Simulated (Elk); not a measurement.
# EuCd2P2: moments or none

Aim: find out whether EuCd2P2 carries moments when they start parallel, and what they gain.

Method: PBE; all-electron APW+lo, Dirac cores, scalar-relativistic bands, in Elk 11.2.3 (patched build).

**1. The structure**

Symmetry: P-3m1, No. 164, trigonal system. Conventional cell: a = 4.340 Å, b = 4.340 Å, c = 7.133 Å, α = 90.00°, β = 90.00°, γ = 120.00°. Nearest to Eu lie 6 P at 3.06 Å. Cd has 4 P at 2.64 to 2.79 Å nearest. Nearest to P lie 4 Cd at 2.64 to 2.79 Å and 3 Eu at 3.06 Å. Farther neighbours are not listed.

The cell comes from a database of computed structures and need not be the stable phase.

**2. Run 1 (ferro +)**

The parallel start comes first: it fits the smallest cell, keeps the most symmetry and shows whether parallel moments form.

Moments are seeded by fields in the spheres (the last three columns under atoms), set against the wanted direction and reduced each loop.

elk.in

```
tasks
  0

xctype
  20

reducebf
  0.6

epsengy
  1e-05

maxscl
  100

rgkmax
  7.0

nempty
  12

swidth
  0.003

lmaxi
  3

spinpol
  .true.

sppath
  './'

avec
  8.20089841623 0.00000000000 0.00000000000
  -4.10044920812 7.10218636227 0.00000000000
  0.00000000000 0.00000000000 13.47869253067

atoms
  3
  'Eu.in'
  1
  0.0000000000 0.0000000000 0.0000000000   0.000000 0.000000 -0.375000
  'Cd.in'
  2
  0.6666666700 0.3333333300 0.3615911800   0.000000 0.000000 0.000000
  0.3333333300 0.6666666700 0.6384088200   0.000000 0.000000 0.000000
  'P.in'
  2
  0.6666666700 0.3333333300 0.7529723400   0.000000 0.000000 0.000000
  0.3333333300 0.6666666700 0.2470276600   0.000000 0.000000 0.000000

ngridk
  6 6 6
```

The run is started by

```bash
OMP_NUM_THREADS=2 elk
```

Numbers of over 12 decimals in the logs are rounded to 6 here.

The program printed:

```text
Warning(gndstate): core states of species 2 leak from the muffin-tin :   0.2433957507E-03
Warning(gndstate): core states of species 3 leak from the muffin-tin :   0.3097542710E-03

--- INFO.OUT ---
┌─────────────────────────┐
│ Elk code version 11.2.3 │
└─────────────────────────┘

All units are atomic (Hartree, Bohr, etc.)

┌─────────────────────────────────────────────────┐
│ Ground-state run starting from atomic densities │
└─────────────────────────────────────────────────┘

Lattice vectors :
   8.200898416       0.000000000       0.000000000
  -4.100449208       7.102186362       0.000000000
   0.000000000       0.000000000       13.47869253

Reciprocal lattice vectors :
  0.7661581681      0.4423416246      -0.000000000
   0.000000000      0.8846832492       0.000000000
   0.000000000      -0.000000000      0.4661568838

Unit cell volume      :    785.0571312
Brillouin zone volume :   0.3159645376

Muffin-tin inner radius fraction :   0.1000000000E-01

Nuclei treated as point charges

Species : 1 (Eu)
 parameters loaded from : Eu.in
 name : europium
 nuclear charge    :   -63.00000000
 electronic charge :    63.00000000
 atomic mass :    277013.4259
 muffin-tin radius :    2.800000000
 number of radial points in muffin-tin :   1393
 inner part over the whole radius :   0.9899008687E-02
 number on inner part of muffin-tin    :    997
 approximate nuclear radius :   0.9548609764E-04
 number of mesh points to nuclear radius :    510
 atomic positions (lattice), magnetic fields (Cartesian) :
  1 :   0.00000000  0.00000000  0.00000000    0.00000000  0.00000000 -0.37500000

Species : 2 (Cd)
 parameters loaded from : Cd.in
 name : cadmium
 nuclear charge    :   -48.00000000
 electronic charge :    48.00000000
 atomic mass :    204912.7176
 muffin-tin radius :    2.600000000
 number of radial points in muffin-tin :   1193
 inner part over the whole radius :   0.9972693929E-02
 number on inner part of muffin-tin    :    850
 approximate nuclear radius :   0.8708852602E-04
 number of mesh points to nuclear radius :    426
 atomic positions (lattice), magnetic fields (Cartesian) :
  1 :  -0.33333333  0.33333333  0.36159118    0.00000000  0.00000000  0.00000000
  2 :   0.33333333 -0.33333333 -0.36159118    0.00000000  0.00000000  0.00000000

Species : 3 (P)
 parameters loaded from : P.in
 name : phosphorus
 nuclear charge    :   -15.00000000
 electronic charge :    15.00000000
 atomic mass :    56461.71230
 muffin-tin radius :    2.200000000
 number of radial points in muffin-tin :    793
 inner part over the whole radius :   0.9987340520E-02
 number on inner part of muffin-tin    :    554
 approximate nuclear radius :   0.6081821256E-04
 number of mesh points to nuclear radius :    248
 atomic positions (lattice), magnetic fields (Cartesian) :
  1 :  -0.33333333  0.33333333 -0.24702766    0.00000000  0.00000000  0.00000000
  2 :   0.33333333 -0.33333333  0.24702766    0.00000000  0.00000000  0.00000000

Total number of atoms per unit cell :    5
Total muffin-tin volume :    328.4011521
 ratio of muffin-tin to unit cell volume :   0.4183149723

Spin treatment :
 spin-polarised
 global magnetic field (Cartesian) :    0.000000000       0.000000000       0.000000000
 collinear magnetisation in z-direction

Number of Bravais lattice symmetries :   24
Number of crystal symmetries         :   12
Crystal has inversion symmetry
Real symmetric eigensolver will be used

k-point grid :      6     6     6
k-point offset :    0.000000000       0.000000000       0.000000000
k-point set is reduced with full crystal symmetry group
Total number of k-points :       34

Muffin-tin radius times maximum |G+k| :    7.000000000
 using average radius
Maximum |G+k| for APW functions       :    2.822580645
Maximum (1/2)|G+k|²                   :    3.983480749
Maximum |G| for potential and density :    12.00000000
Constant for pseudocharge density :    8
 order of it for each species :   15  15  15
 order of it for pair densities of each species (exact exchange by exxq0 0: 15) :   12  11   6
Radial integration step length :    1

G-vector grid sizes :     32    32    54
Number of G-vectors :    22959

Maximum angular momentum used for
 APW functions            :    8
 outer part of muffin-tin :    6
 inner part of muffin-tin :    3

Total nuclear charge    :   -189.0000000
Total core charge       :    126.0000000
Total valence charge    :    63.00000000
Total excess charge     :    0.000000000
Total electronic charge :    189.0000000

Effective Wigner radius, rₛ :   0.9972030921

Number of empty states         :     60
Total number of valence states :    184
Total number of core states    :    126

Third-order local-orbitals added for an l without core states : T
Total number of local-orbitals :     78

Exchange-correlation functional :     20     0     0
 Perdew-Burke-Ernzerhof, Phys. Rev. Lett. 77, 3865 (1996)
 gradient requirement :    1
 generalised gradient approximation (GGA)

Smearing type :    3
 Fermi-Dirac
Smearing width :   0.3000000000E-02
Effective electronic temperature (K) :    947.3250744

Mixing type :    3
 Broyden mixing, J. Phys. A: Math. Gen. 17, L317 (1984)

Kohn-Sham potential initialised from atomic data

┌──────────────────────────────┐
│ Self-consistent loop started │
└──────────────────────────────┘

┌─────────────────┐
│ Loop number : 1 │
└─────────────────┘

Energies :
 Fermi                       :     0.151626
 sum of occupied eigenvalues :     -13791.432750430
 electron kinetic            :      24200.392173089
 core electron kinetic       :      23648.680805191
 Coulomb                     :     -46331.555875777
 Coulomb potential           :     -37254.485900064
 nuclear-nuclear             :     -2174.9700568355
 electron-nuclear            :     -51103.423907953
 Hartree                     :      6946.8380890121
 Madelung                    :     -27704.312925745
 xc potential                :     -736.88831783566
 xc effective B-field        :    -0.455391
 external B-field            :      0.000000
 exchange                    :     -588.19036217794
 correlation                 :     -9.890473
 electron entropic           :    -0.71044805513169E-02
 total energy                :     -22729.251642691
 (external B-field energy excluded from total)

Density of states at Fermi energy :    224.7628675
 (states/Hartree/unit cell)

Estimated indirect band gap :   0.1823447378E-03
 from k-point 12 to k-point 8
Estimated direct band gap   :   0.5425095027E-03
 at k-point 8

Charges :
 core                        :    126.0000000
 valence                     :    63.00000000
 interstitial                :    8.357196432
 muffin-tins (core leakage)
  species : 1 (Eu)
[...]
atom 2                    :   0.7338391974E-02
 total in muffin-tins        :    6.049296523
 total moment                :    6.362282498

┌─────────────────┐
│ Loop number : 2 │
└─────────────────┘

Energies :
 Fermi                       :     0.148372
 sum of occupied eigenvalues :     -13791.805625093
 electron kinetic            :      24202.468437038
 core electron kinetic       :      23646.809379745
 Coulomb                     :     -46335.683078577
 Coulomb potential           :     -37246.969786327
 nuclear-nuclear             :     -2174.9700568355
 electron-nuclear            :     -51119.207115473
 Hartree                     :      6958.4940937316
 Madelung                    :     -27712.198185413
 xc potential                :     -746.83273651360
 xc effective B-field        :    -0.490586
 external B-field            :      0.000000
 exchange                    :     -588.52319481577
 correlation                 :     -9.892500
 electron entropic           :    -0.59994230698709E-02
 total energy                :     -22731.636336001
 (external B-field energy excluded from total)

Density of states at Fermi energy :    184.3223687
 (states/Hartree/unit cell)

Estimated indirect band gap :   0.6603535138E-03
 from k-point 8 to k-point 30
Estimated direct band gap   :   0.7901643420E-03
 at k-point 30

Charges :
 core                        :    126.0000000
 valence                     :    63.00000000
 interstitial                :    8.244317824
 muffin-tins (core leakage)
  species : 1 (Eu)
   atom 1                    :    60.56531747     (  0.1906298957E-04)
  species : 2 (Cd)
   atom 1                    :    46.44455938     (  0.2565727420E-03)
   atom 2                    :    46.44455938     (  0.2565727420E-03)
  species : 3 (P)
   atom 1                    :    13.65062297     (  0.3072578606E-03)
   atom 2                    :    13.65062297     (  0.3072578606E-03)
 total in muffin-tins        :    180.7556822
 total calculated charge     :    188.9981489
 total charge                :    189.0000000
 error                       :   0.1851097879E-02

Moments :
 interstitial                :   0.3084094893
 muffin-tins
  species : 1 (Eu)
   atom 1                    :    6.218603680
  species : 2 (Cd)
   atom 1                    :   0.2138016181E-01
   atom 2                    :   0.2138016181E-01
  species : 3 (P)
   atom 1                    :   0.6680051581E-02
   atom 2                    :   0.6680051581E-02
 total in muffin-tins        :    6.274724107
 total moment                :    6.583133596

RMS change in Kohn-Sham potential (target) :    2.464921241     (  0.1000000000E-05)
Absolute change in total energy (target)   :    2.384693310     (  0.1000000000E-04)

[... loops 3 to 21 left out ...]

┌──────────────────┐
│ Loop number : 22 │
└──────────────────┘

Energies :
 Fermi                       :     0.237966
 sum of occupied eigenvalues :     -13777.826284720
 electron kinetic            :      24221.429420021
 core electron kinetic       :      23648.148688617
 Coulomb                     :     -46350.633549952
 Coulomb potential           :     -37216.937969376
 nuclear-nuclear             :     -2174.9700568355
 electron-nuclear            :     -51178.976043279
 Hartree                     :      7003.3125501620
 Madelung                    :     -27742.164565264
 xc potential                :     -781.72093358429
 xc effective B-field        :    -0.596802
 external B-field            :      0.000000
 exchange                    :     -589.71594505413
 correlation                 :     -9.909273
 electron entropic           :    -0.11025059806482E-02
 total energy                :     -22728.830450673
 (external B-field energy excluded from total)

Density of states at Fermi energy :    26.96038050
 (states/Hartree/unit cell)

Estimated indirect band gap :   0.1130953050E-02
 from k-point 18 to k-point 8
Estimated direct band gap   :   0.1959710740E-02
 at k-point 18

Charges :
 core                        :    126.0000000
 valence                     :    63.00000000
 interstitial                :    7.894980789
 muffin-tins (core leakage)
  species : 1 (Eu)
   atom 1                    :    61.10088692     (  0.1825268708E-04)
  species : 2 (Cd)
   atom 1                    :    46.68463989     (  0.2433957502E-03)
   atom 2                    :    46.68463989     (  0.2433957502E-03)
  species : 3 (P)
   atom 1                    :    13.31742626     (  0.3097542717E-03)
   atom 2                    :    13.31742626     (  0.3097542717E-03)
 total in muffin-tins        :    181.1050192
 total calculated charge     :    188.9983565
 total charge                :    189.0000000
 error                       :   0.1643490912E-02

Moments :
 interstitial                :   0.1907589231
 muffin-tins
  species : 1 (Eu)
   atom 1                    :    6.828542242
  species : 2 (Cd)
   atom 1                    :   0.1825037038E-02
   atom 2                    :   0.1825037038E-02
  species : 3 (P)
   atom 1                    :  -0.2628513508E-01
   atom 2                    :  -0.2628513508E-01
 total in muffin-tins        :    6.779622046
 total moment                :    6.970380969

RMS change in Kohn-Sham potential (target) :   0.8255832150E-07 (  0.1000000000E-05)
Absolute change in total energy (target)   :   0.1704156603E-05 (  0.1000000000E-04)

Convergence targets achieved

┌──────────────────┐
│ Loop number : 23 │
└──────────────────┘

Energies :
 Fermi                       :     0.237966
 sum of occupied eigenvalues :     -13777.826282982
 electron kinetic            :      24221.429424605
 core electron kinetic       :      23648.148690899
 Coulomb                     :     -46350.633552662
 Coulomb potential           :     -37216.937964368
 nuclear-nuclear             :     -2174.9700568355
 electron-nuclear            :     -51178.976053708
 Hartree                     :      7003.3125578817
 Madelung                    :     -27742.164570478
 xc potential                :     -781.72094139821
 xc effective B-field        :    -0.596802
 external B-field            :      0.000000
 exchange                    :     -589.71594529098
 correlation                 :     -9.909273
 electron entropic           :    -0.11025027587485E-02
 total energy                :     -22728.830449031
 (external B-field energy excluded from total)

Density of states at Fermi energy :    26.96029914
 (states/Hartree/unit cell)

Estimated indirect band gap :   0.1130897317E-02
 from k-point 18 to k-point 8
Estimated direct band gap   :   0.1959641846E-02
 at k-point 18

Charges :
 core                        :    126.0000000
 valence                     :    63.00000000
 interstitial                :    7.894980743
 muffin-tins (core leakage)
  species : 1 (Eu)
   atom 1                    :    61.10088711     (  0.1825268949E-04)
  species : 2 (Cd)
   atom 1                    :    46.68463983     (  0.2433957507E-03)
   atom 2                    :    46.68463983     (  0.2433957507E-03)
  species : 3 (P)
   atom 1                    :    13.31742625     (  0.3097542710E-03)
   atom 2                    :    13.31742625     (  0.3097542710E-03)
 total in muffin-tins        :    181.1050193
 total calculated charge     :    188.9983565
 total charge                :    189.0000000
 error                       :   0.1643490880E-02

Moments :
 interstitial                :   0.1907589261
 muffin-tins
  species : 1 (Eu)
   atom 1                    :    6.828542655
  species : 2 (Cd)
   atom 1                    :   0.1825003736E-02
   atom 2                    :   0.1825003736E-02
  species : 3 (P)
   atom 1                    :  -0.2628534874E-01
   atom 2                    :  -0.2628534874E-01
 total in muffin-tins        :    6.779621965
 total moment                :    6.970380891

┌──────────────────────────────┐
│ Self-consistent loop stopped │
└──────────────────────────────┘

Warning : core states of species 2 leak from the muffin-tin :   0.2433957507E-03

Warning : core states of species 3 leak from the muffin-tin :   0.3097542710E-03

Wrote STATE.OUT
```

Elapsed: 20 min, on 2 threads of Arm Neoverse N1, shared host; peak memory 0.37 GiB.

Spin moment in the muffin-tin sphere by atom:

```
atom  spin moment in the muffin-tin sphere (μB)
 Eu1                                       6.83
 Cd2                                       0.00
 Cd3                                       0.00
  P4                                      -0.03
  P5                                      -0.03
```

Read from the output:

```
density of states at the Fermi level : 0.9908 states/eV/cell
moment between the spheres           : 0.1908 μB
magnetization                        : 6.970 μB
final state                          : ferromagnetic
```

After 23 cycles the largest moment stands at 6.83 μB.

[end of part 1 of 2]

[Logs and program files are shortened in this print: banners, set-up blocks, solver, clock and traceback lines can be left out without a mark of their own.]

[Logs are printed without paths, hosts, clocks, repeated set-up lines and the standing remarks that a program may print on its own settings, such as how far it seeks lower states.]

[Hosts, paths, dates, database ids (printed as entryN), source tags and the programs' standing remarks are cut or masked in the printed files.]

[Where a cell is said to come from a database of computed structures, the database is the Materials Project.]
